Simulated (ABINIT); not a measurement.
## Beyond one shot: TiO2 (Rutile)

Wanted: G0W0 and self-consistent gaps of TiO2 (Rutile), with the cost of the cycles.

Main program and level: ABINIT 10.8.3; PBE and many-body steps on it, plane waves.

**The experiments to reproduce.**

- Gap 3.03 eV: experimental band gap, quoted; bulk crystal (quoted in “Polaron-induced phonon localization and stiffening in rutile TiO2”, 2016, arxiv:1612.05679).

- Gap 3.09 ± 0.06 eV: optical gap from Tauc plot assuming indirect allowed transition; UV/vis diffuse reflectance, Kubelka-Munk and Tauc analysis; film (30 nm ALD shell on quartz particles, grown at 200 C, annealed in air at 500 C; rutile-rich with some anatase) on SiO2 (quartz particles) (“Defect-Mediated Crystallization of the Particulate TiO2 Photocatalyst Grown by Atomic Layer Deposition”, 2024, pmc:11726664).

- Gap 3.28 eV: optical bandgap after anatase to rutile transformation; spectroscopic ellipsometry; film (polycrystalline sol-gel film on Si(100), annealed at high temperature below 800 °C) (“Photocatalytic Performance of Sol-Gel Prepared TiO2 Thin Films Annealed at Various Temperatures”, 2023, pmc:10419699).

- Gap 3.05 eV: band gap; bulk crystal (literature experimental value) (quoted in “Hydrogen related defects in titanium dioxide at the interface to palladium”, 2021, arxiv:2112.05953).

## (1) The starting structure

Symmetry: P4_2/mnm, No. 136, tetragonal system. Conventional cell: a = 4.592 Å, b = 4.592 Å, c = 2.957 Å, α = 90.00°, β = 90.00°, γ = 90.00°. Nearest to Ti lie 6 O at 1.95 to 1.98 Å. Nearest to O lie 3 Ti at 1.95 to 1.98 Å. Farther neighbours and most contacts between anions are not listed.

The cell and positions come from the Crystallography Open Database and are kept as given unless a step says otherwise.

## (2) Empty states on the mesh, 4×4×4 mesh, 100 bands

This step: ABINIT 10.8.3; DFT, PBE, plane waves, norm-conserving pseudopotentials.

The sums over transitions need many empty states on a uniform mesh; this step solves for them.

The input, run.abi:

```
acell 3*1.0 Angstrom
rprim 
  4.592200000000 0.000000000000 0.000000000000
  0.000000000000 4.592200000000 0.000000000000
  0.000000000000 0.000000000000 2.957400000000
ntypat 2
znucl 22 8
natom 6
typat 1 1 2 2 2 2
xred 
  0.000000000000 0.000000000000 0.000000000000
  0.500000000000 0.500000000000 0.500000000000
  0.304960000000 0.304960000000 0.000000000000
  0.195040000000 0.804960000000 0.500000000000
  0.695040000000 0.695040000000 0.000000000000
  0.804960000000 0.195040000000 0.500000000000
pp_dirpath "pseudos"
pseudos "Ti.upf, O.upf"
ecut 38
ngkpt 4 4 4
nshiftk 1
shiftk 0 0 0
kptopt 1
chksymbreak 0
iscf -2
irdden 1
istwfk *1
nband 100
nbdbuf 8
tolwfr 1e-09
nstep 60
prtvol 0
indata_prefix "in"
outdata_prefix "out"
tmpdata_prefix "tmp"
```

Launch:

```sh
$ OMP_NUM_THREADS=1 mpirun -n 4 abinit run.abi > log
```

Numbers of over 12 decimals in the logs are rounded to 6 here.

Log:

```text
.Version 10.8.3 of ABINIT. v10.8.2 released Aug 2026.

 Symmetries : space group P4_2/m n m (#136); Bravais tP (primitive tetrag.)
[... echo of the input left out ...]
== DATASET  1 ==================================================================
-   mpi_nproc: 4, omp_nthreads: 1 (-1 if OMP is not activated)

--- !DatasetInfo
iteration_state: {dtset: 1, }
dimensions: {natom: 6, nkpt: 18, mband: 100, nsppol: 1, nspinor: 1, nspden: 1, mpw: 4748, }
cutoff_energies: {ecut:  38.0, pawecutdg:  -1.0, }
[...]
1.85998    1.90917    1.93980    2.00700    2.00700    2.04220    2.09044    2.10174
   2.10174    2.13019    2.13019    2.15999    2.15999    2.18115    2.20601    2.22468
   2.26410    2.26410    2.27794    2.28399
 prteigrs : prtvol=0 or 1, do not print more k-points.

== END DATASET(S) ==============================================================
================================================================================

 -outvars: echo values of variables after computation  --------
            nband         100
             nkpt          18
          spgroup         136
 [... the other variables as echoed above ...]

 Calculation completed.
```

The job ended after 61 s (4 MPI ranks of Arm Neoverse V1, shared host; peak memory 0.4 GiB; 4 min of CPU time).

Numbers from this step:

| Property | Result |
| --- | --- |
| gap | 1.917 eV |
| k of the valence top | 0, 0, 0 |
| k of the conduction bottom | 0, 0, 0 |
| least direct gap | 1.917 eV |
| k points computed | 18 |
| lowest point of the top converged band, above the valence top | 50.2096 eV |

On this mesh the gap is 1.917 eV.

The density comes from a self-consistent run that is not shown.

## (3) Screening, 4×4×4 mesh, 92 bands, screening to 103.4 eV

The RPA dielectric matrix is built and inverted for each q.

This step: RPA screening on PBE, plane waves, norm-conserving pseudopotentials.

run.abi, as its differences from that of step 2:

```diff
@@ -24,10 +24,11 @@
 chksymbreak 0
-iscf -2
-irdden 1
 istwfk *1
-nband 100
-nbdbuf 8
-tolwfr 1e-09
-nstep 60
-prtvol 0
+occopt 1
+irdwfk 1
+optdriver 3
+nband 92
+ecuteps 3.8
+inclvkb 2
+awtr 1
+symchi 1
 indata_prefix "in"
```

Log:

```text
.Version 10.8.3 of ABINIT. v10.8.2 released Aug 2026.

 Symmetries : space group P4_2/m n m (#136); Bravais tP (primitive tetrag.)
[... echo of the input left out ...]
== DATASET  1 ==================================================================
-   mpi_nproc: 4, omp_nthreads: 1 (-1 if OMP is not activated)

--- !DatasetInfo
iteration_state: {dtset: 1, }
dimensions: {natom: 6, nkpt: 18, mband: 92, nsppol: 1, nspinor: 1, nspden: 1, mpw: 4748, }
cutoff_energies: {ecut:  38.0, pawecutdg:  -1.0, }
electrons: {nelect:   4.80000000E+01, charge:   0.00000000E+00, occopt:   1.00000000E+00, tsmear:   1.00000000E-02, }

 SCREENING: Calculation of the susceptibility and dielectric matrices

 Based on a program developped by R.W. Godby, V. Olevano, G. Onida, and L. Reining.
 Incorporated in ABINIT by V. Olevano, G.-M. Rignanese, and M. Torrent.
.Using double precision arithmetic ; gwpc =  8

[... cell and pseudopotentials left out ...]
--------------------------------------------------------------------------------

 ==== K-mesh for the wavefunctions ====
 Number of points in the irreducible wedge :    18
[... list of points left out ...]
 Together with 16 symmetry operations and time-reversal symmetry
 yields    64 points in the full Brillouin Zone.

 ==== Q-mesh for the screening function ====
 Number of points in the irreducible wedge :    18
[... list of points left out ...]
 Together with 16 symmetry operations and time-reversal symmetry
 yields    64 points in the full Brillouin Zone.

 setmesh: FFT mesh size selected  =    32x   32x   24
          total number of points  =        24576

 vcoul_init : cutoff-mode = AUXILIARY_FUNCTION
 q-points for optical limit:   1
     1)      0.000010    0.000020    0.000030

- screening: taking advantage of time-reversal symmetry
- Maximum band index for partially occupied states nbvw = 24
- Remaining bands to be divided among processors   nbcw = 68
- Number of bands treated by each node ~17

 Number of electrons calculated from density =   48.0000; Expected =   48.0000
 average of density, n =  0.114049
 r_s =    1.2792
 omega_plasma =   32.5763 [eV]

 calculating chi0 at frequencies [eV] :
  1    0.000000E+00    0.000000E+00
  2    0.000000E+00    3.257632E+01

--------------------------------------------------------------------------------
  q-point number  1        q = ( 0.000000, 0.000000, 0.000000) [r.l.u.]
--------------------------------------------------------------------------------
[... chi0 elements left out ...]
 For q-point:  0.000010 0.000020 0.000030
  dielectric constant =   8.6104
  dielectric constant without local fields =   8.9524

  Average fulfillment of the sum rule on Im[epsilon] for q-point    1 :     50.59  [%]
[... wings left out ...]
  q-point number  2        q = ( 0.250000, 0.000000, 0.000000) [r.l.u.]
--------------------------------------------------------------------------------
[... chi0 elements left out ...]
  Average fulfillment of the sum rule on Im[epsilon] for q-point    2 :     64.65  [%]

 [... 16 further q-points ...]
```

Wall time 2.6 min (4 MPI ranks); peak memory 1.7 GiB; 10 min of CPU time.

Numbers from this step:

```
ε∞ with local fields, on this mesh, along the program's q direction : 8.610
the same without local fields                                       : 8.952
plasma frequency                                                    : 32.58 eV
plane waves in the screening matrix                                 : 145
```

Local fields lower ε∞ by 4 %. On a Γ-centred mesh this coarse the value itself is usually too large, while a short band sum pulls it down.

## (4) G0W0

The self-energy is evaluated for the states that the input lists, and the levels follow from it, in one-shot runs by the linearised quasiparticle equation.

This step: G0W0 on PBE, plane waves, norm-conserving pseudopotentials.

run.abi, as its differences from that of step 3:

```diff
@@ -27,8 +27,15 @@
 irdwfk 1
-optdriver 3
+optdriver 4
 nband 92
+gwcalctyp 0
+ecutsigx 38
+symsigma 1
+nkptgw 1
+kptgw 
+  0.0000000000 0.0000000000 0.0000000000
+bdgw 
+  22 26
 ecuteps 3.8
-inclvkb 2
-awtr 1
-symchi 1
+irdscr 1
+ppmodel 1
 indata_prefix "in"
```

Log:

```text
.Version 10.8.3 of ABINIT. v10.8.2 released Aug 2026.

 Symmetries : space group P4_2/m n m (#136); Bravais tP (primitive tetrag.)
[... echo of the input left out ...]
== DATASET  1 ==================================================================
-   mpi_nproc: 4, omp_nthreads: 1 (-1 if OMP is not activated)

--- !DatasetInfo
iteration_state: {dtset: 1, }
dimensions: {natom: 6, nkpt: 18, mband: 92, nsppol: 1, nspinor: 1, nspden: 1, mpw: 4748, }
cutoff_energies: {ecut:  38.0, pawecutdg:  -1.0, }
electrons: {nelect:   4.80000000E+01, charge:   0.00000000E+00, occopt:   1.00000000E+00, tsmear:   1.00000000E-02, }

 SIGMA: Calculation of the GW corrections

 Based on a program developped by R.W. Godby, V. Olevano, G. Onida, and L. Reining.
 Incorporated in ABINIT by V. Olevano, G.-M. Rignanese, and M. Torrent.
.Using double precision arithmetic ; gwpc =  8

[... cell and pseudopotentials left out ...]
--------------------------------------------------------------------------------

 ==== K-mesh for the wavefunctions ====
 Number of points in the irreducible wedge :    18
[... list of points left out ...]
 Together with 16 symmetry operations and time-reversal symmetry
 yields    64 points in the full Brillouin Zone.

 ==== Q-mesh for screening function ====
 Number of points in the irreducible wedge :    18
[... list of points left out ...]
 Together with 16 symmetry operations and time-reversal symmetry
 yields    64 points in the full Brillouin Zone.

 vcoul_init : cutoff-mode = AUXILIARY_FUNCTION
 q-points for optical limit:   1
     1)      0.000010    0.000020    0.000030
 setmesh: FFT mesh size selected  =    50x   50x   32
          total number of points  =        80000

 Number of electrons calculated from density =   48.0000; Expected =   48.0000
 average of density, n =  0.114049
 r_s =    1.2792
 omega_plasma =   32.5763 [eV]

 === KS Band Gaps ===
  >>>> For spin  1
   Minimum direct gap =   1.9166 [eV], located at k-point      :   0.0000  0.0000  0.0000
   Fundamental gap    =   1.9166 [eV], Top of valence bands at :   0.0000  0.0000  0.0000
                                       Bottom of conduction at :   0.0000  0.0000  0.0000
 SIGMA fundamental parameters:
 PLASMON POLE MODEL  1
 number of plane-waves for SigmaX                 4679
 number of plane-waves for SigmaC and W            145
 number of plane-waves for wavefunctions          4679
 number of bands                                    92
 number of independent spin polarizations            1
 number of spinorial components                      1
 number of k-points in IBZ                          18
 number of q-points in IBZ                          18
 number of symmetry operations                      16
 number of k-points in BZ                           64
 number of q-points in BZ                           64
 number of frequencies for dSigma/dE                 9
 frequency step for dSigma/dE [eV]                0.25
 number of omega for Sigma on real axis              0
 max omega for Sigma on real axis  [eV]           0.00
 zcut for avoiding poles [eV]                     0.10

 EPSILON^-1 parameters (SCR file):
 dimension of the eps^-1 matrix on file            145
 dimension of the eps^-1 matrix used               145
 number of plane-waves for wavefunctions          4679
 number of bands                                    92
 number of q-points in IBZ                          18
 number of frequencies                               2
 number of real frequencies                          1
 number of imag frequencies                          1

 matrix elements of self-energy operator (all in [eV])

 Perturbative Calculation

--- !SelfEnergy_ee
iteration_state: {dtset: 1, }
kpoint     : [   0.000,    0.000,    0.000, ]
spin       : 1
KS_gap     :    1.917
QP_gap     :    3.385
Delta_QP_KS:    1.468
data: !SigmaeeData |
     Band     E0 <VxcDFT>   SigX SigC(E0)      Z dSigC/dE  Sig(E)    E-E0       E
       22   5.208 -20.672 -25.174   4.942   0.773  -0.294 -20.332   0.340   5.548
       23   5.208 -20.672 -25.174   4.942   0.773  -0.294 -20.332   0.340   5.548
       24   5.660 -20.448 -25.098   5.122   0.767  -0.304 -20.086   0.362   6.022
       25   7.576 -20.150 -12.063  -5.747   0.782  -0.278 -18.320   1.830   9.407
       26   7.879 -19.778 -12.069  -5.505   0.783  -0.277 -18.051   1.727   9.606

== END DATASET(S) ==============================================================
================================================================================

 -outvars: echo values of variables after computation  --------
           etotal      0.0000000000E+00
            nband          92
             nkpt          18
          spgroup         136
 [... the other variables as echoed above ...]

 Calculation completed.
```

Run time: 5.9 s. Hardware: 4 MPI ranks; peak memory 1.1 GiB; 23 s of CPU time.

This step gave:

```
G0W0 gap on the points computed              : 3.385 eV
starting gap on the mesh                     : 1.917 eV
k of the valence top                         : 0, 0, 0
k of the conduction bottom                   : 0, 0, 0
Z at the valence top                         : 0.767
Z at the conduction bottom                   : 0.782
least direct G0W0 gap on the computed points : 3.385 eV
```

The gap on the mesh goes from 1.92 eV to 3.38 eV, a correction of +1.47 eV.

## (5) evGW0, cycle 1

This step: evGW0 on PBE, plane waves, norm-conserving pseudopotentials.

run.abi, as its differences from that of step 4:

```diff
@@ -29,10 +29,44 @@
 nband 92
-gwcalctyp 0
+gwcalctyp 10
 ecutsigx 38
 symsigma 1
-nkptgw 1
+nkptgw 18
 kptgw 
   0.0000000000 0.0000000000 0.0000000000
+  0.2500000000 0.0000000000 0.0000000000
+  0.5000000000 0.0000000000 0.0000000000
+  0.2500000000 0.2500000000 0.0000000000
+  0.5000000000 0.2500000000 0.0000000000
+  0.5000000000 0.5000000000 0.0000000000
+  0.0000000000 0.0000000000 0.2500000000
+  0.2500000000 0.0000000000 0.2500000000
+  0.5000000000 0.0000000000 0.2500000000
+  0.2500000000 0.2500000000 0.2500000000
+  0.5000000000 0.2500000000 0.2500000000
+  0.5000000000 0.5000000000 0.2500000000
+  0.0000000000 0.0000000000 0.5000000000
+  0.2500000000 0.0000000000 0.5000000000
+  0.5000000000 0.0000000000 0.5000000000
+  0.2500000000 0.2500000000 0.5000000000
+  0.5000000000 0.2500000000 0.5000000000
+  0.5000000000 0.5000000000 0.5000000000
 bdgw 
-  22 26
+  13 30
+  13 30
+  13 30
+  13 30
+  13 30
+  13 30
+  13 30
+  13 30
+  13 30
+  13 30
+  13 30
+  13 30
+  13 30
+  13 30
+  13 30
+  13 30
+  13 30
+  13 30
 ecuteps 3.8
```

Log:

```text
.Version 10.8.3 of ABINIT. v10.8.2 released Aug 2026.

 Symmetries : space group P4_2/m n m (#136); Bravais tP (primitive tetrag.)
[... echo of the input left out ...]
== DATASET  1 ==================================================================
-   mpi_nproc: 4, omp_nthreads: 1 (-1 if OMP is not activated)

--- !DatasetInfo
iteration_state: {dtset: 1, }
dimensions: {natom: 6, nkpt: 18, mband: 92, nsppol: 1, nspinor: 1, nspden: 1, mpw: 4748, }
cutoff_energies: {ecut:  38.0, pawecutdg:  -1.0, }
electrons: {nelect:   4.80000000E+01, charge:   0.00000000E+00, occopt:   1.00000000E+00, tsmear:   1.00000000E-02, }

 SIGMA: Calculation of the GW corrections

 Based on a program developped by R.W. Godby, V. Olevano, G. Onida, and L. Reining.
 Incorporated in ABINIT by V. Olevano, G.-M. Rignanese, and M. Torrent.
.Using double precision arithmetic ; gwpc =  8

[... cell and pseudopotentials left out ...]
--------------------------------------------------------------------------------

 ==== K-mesh for the wavefunctions ====
 Number of points in the irreducible wedge :    18
[... list of points left out ...]
 Together with 16 symmetry operations and time-reversal symmetry
 yields    64 points in the full Brillouin Zone.

 ==== Q-mesh for screening function ====
 Number of points in the irreducible wedge :    18
[... list of points left out ...]
 Together with 16 symmetry operations and time-reversal symmetry
 yields    64 points in the full Brillouin Zone.

 vcoul_init : cutoff-mode = AUXILIARY_FUNCTION
 q-points for optical limit:   1
     1)      0.000010    0.000020    0.000030
 setmesh: FFT mesh size selected  =    50x   50x   32
          total number of points  =        80000

 Number of electrons calculated from density =   48.0000; Expected =   48.0000
[...]
spin       : 1
KS_gap     :    3.092
QP_gap     :    4.605
Delta_QP_KS:    1.513
data: !SigmaeeData |
     Band     E_DFT   <VxcDFT>   E(N-1)  <Hhartree>   SigX  SigC[E(N-1)]    Z     dSigC/dE  Sig[E(N)]  DeltaE  E(N)_pert E(N)_diago
[...]
--- !SelfEnergy_ee
iteration_state: {dtset: 1, }
kpoint     : [   0.500,    0.500,    0.500, ]
spin       : 1
KS_gap     :    3.309
QP_gap     :    4.819
Delta_QP_KS:    1.510
data: !SigmaeeData |
     Band     E_DFT   <VxcDFT>   E(N-1)  <Hhartree>   SigX  SigC[E(N-1)]    Z     dSigC/dE  Sig[E(N)]  DeltaE  E(N)_pert E(N)_diago
[...]
29     8.925   -20.856     8.925    29.781   -12.783    -5.651     0.768    -0.302   -18.995     1.861    10.786    11.622
       30     8.925   -20.856     8.925    29.781   -12.783    -5.651     0.768    -0.302   -18.995     1.861    10.786    11.622

 New Fermi energy :        2.927501E-01 Ha ,    7.966137E+00 eV

 === QP Band Gaps ===
  >>>> For spin  1
   Minimum direct gap =   3.7842 [eV], located at k-point      :   0.0000  0.0000  0.0000
   Fundamental gap    =   3.6686 [eV], Top of valence bands at :   0.0000  0.0000  0.0000
                                       Bottom of conduction at :   0.5000  0.0000  0.5000

 writing QP data on file : out_QPS

 Convergence of QP corrections
 >>>>> For spin  1 <<<<<
.  kptgw no:  1; Maximum DeltaE = (  -0.065   0.000) for band index: 18
.  kptgw no:  2; Maximum DeltaE = (  -0.028   0.000) for band index: 18
.  kptgw no:  3; Maximum DeltaE = (   0.138   0.000) for band index: 15
[...]
.  kptgw no: 17; Maximum DeltaE = (  -0.117   0.002) for band index: 15
.  kptgw no: 18; Maximum DeltaE = (  -0.301   0.002) for band index: 16

== END DATASET(S) ==============================================================
================================================================================

 -outvars: echo values of variables after computation  --------
           etotal      0.0000000000E+00
            nband          92
             nkpt          18
          spgroup         136
 [... the other variables as echoed above ...]

 Calculation completed.
```

Wall time 5.9 min (4 MPI ranks); peak memory 2.6 GiB; 24 min of CPU time.

Numbers from this step:

```
quasiparticle gap on the mesh                         : 3.668 eV
gap of the density functional on the mesh             : 1.917 eV
k of the valence top                                  : 0, 0, 0
k of the conduction bottom                            : 0.5, 0, 0.5
Z at the valence top                                  : 0.767
Z at the conduction bottom                            : 0.782
least direct quasiparticle gap on the computed points : 3.784 eV
```

Against G0W0 in ABINIT (4×4×4 mesh, 92 bands, screening to 103.4 eV, Godby-Needs plasmon pole), the gap moves by +0.283 eV. This first cycle still uses the starting levels; it takes the full correction, at all points of the mesh, and its linearised value is 3.301 eV, which differs from the one-shot value, so the two runs differ in points or set-up as well.

(Continued in part 2 of 3.)

[Paths, hosts, dates, memory and timing lines, banners, echoed tables and standing remarks are left out of the program output.]

[Logs are printed without paths, hosts, clocks, repeated set-up lines and the standing remarks that a program may print on its own settings, such as how far it seeks lower states.]

[Runs of the session that timed out or met a known fault of the program may be left out.]

[Hosts, paths, dates, database ids (printed as entryN), source tags and the programs' standing remarks are cut or masked in the printed files.]

[G0W0 gaps are taken among the corrected bands and points alone; a level outside them can change the order at an edge.]

[Where the unnamed code stands beside ABINIT at settings called matched, ABINIT's density can come from a denser mesh and the files from another edition; pairs whose starting gaps differed by over 0.03 eV were left out, so agreement reads better than it is.]
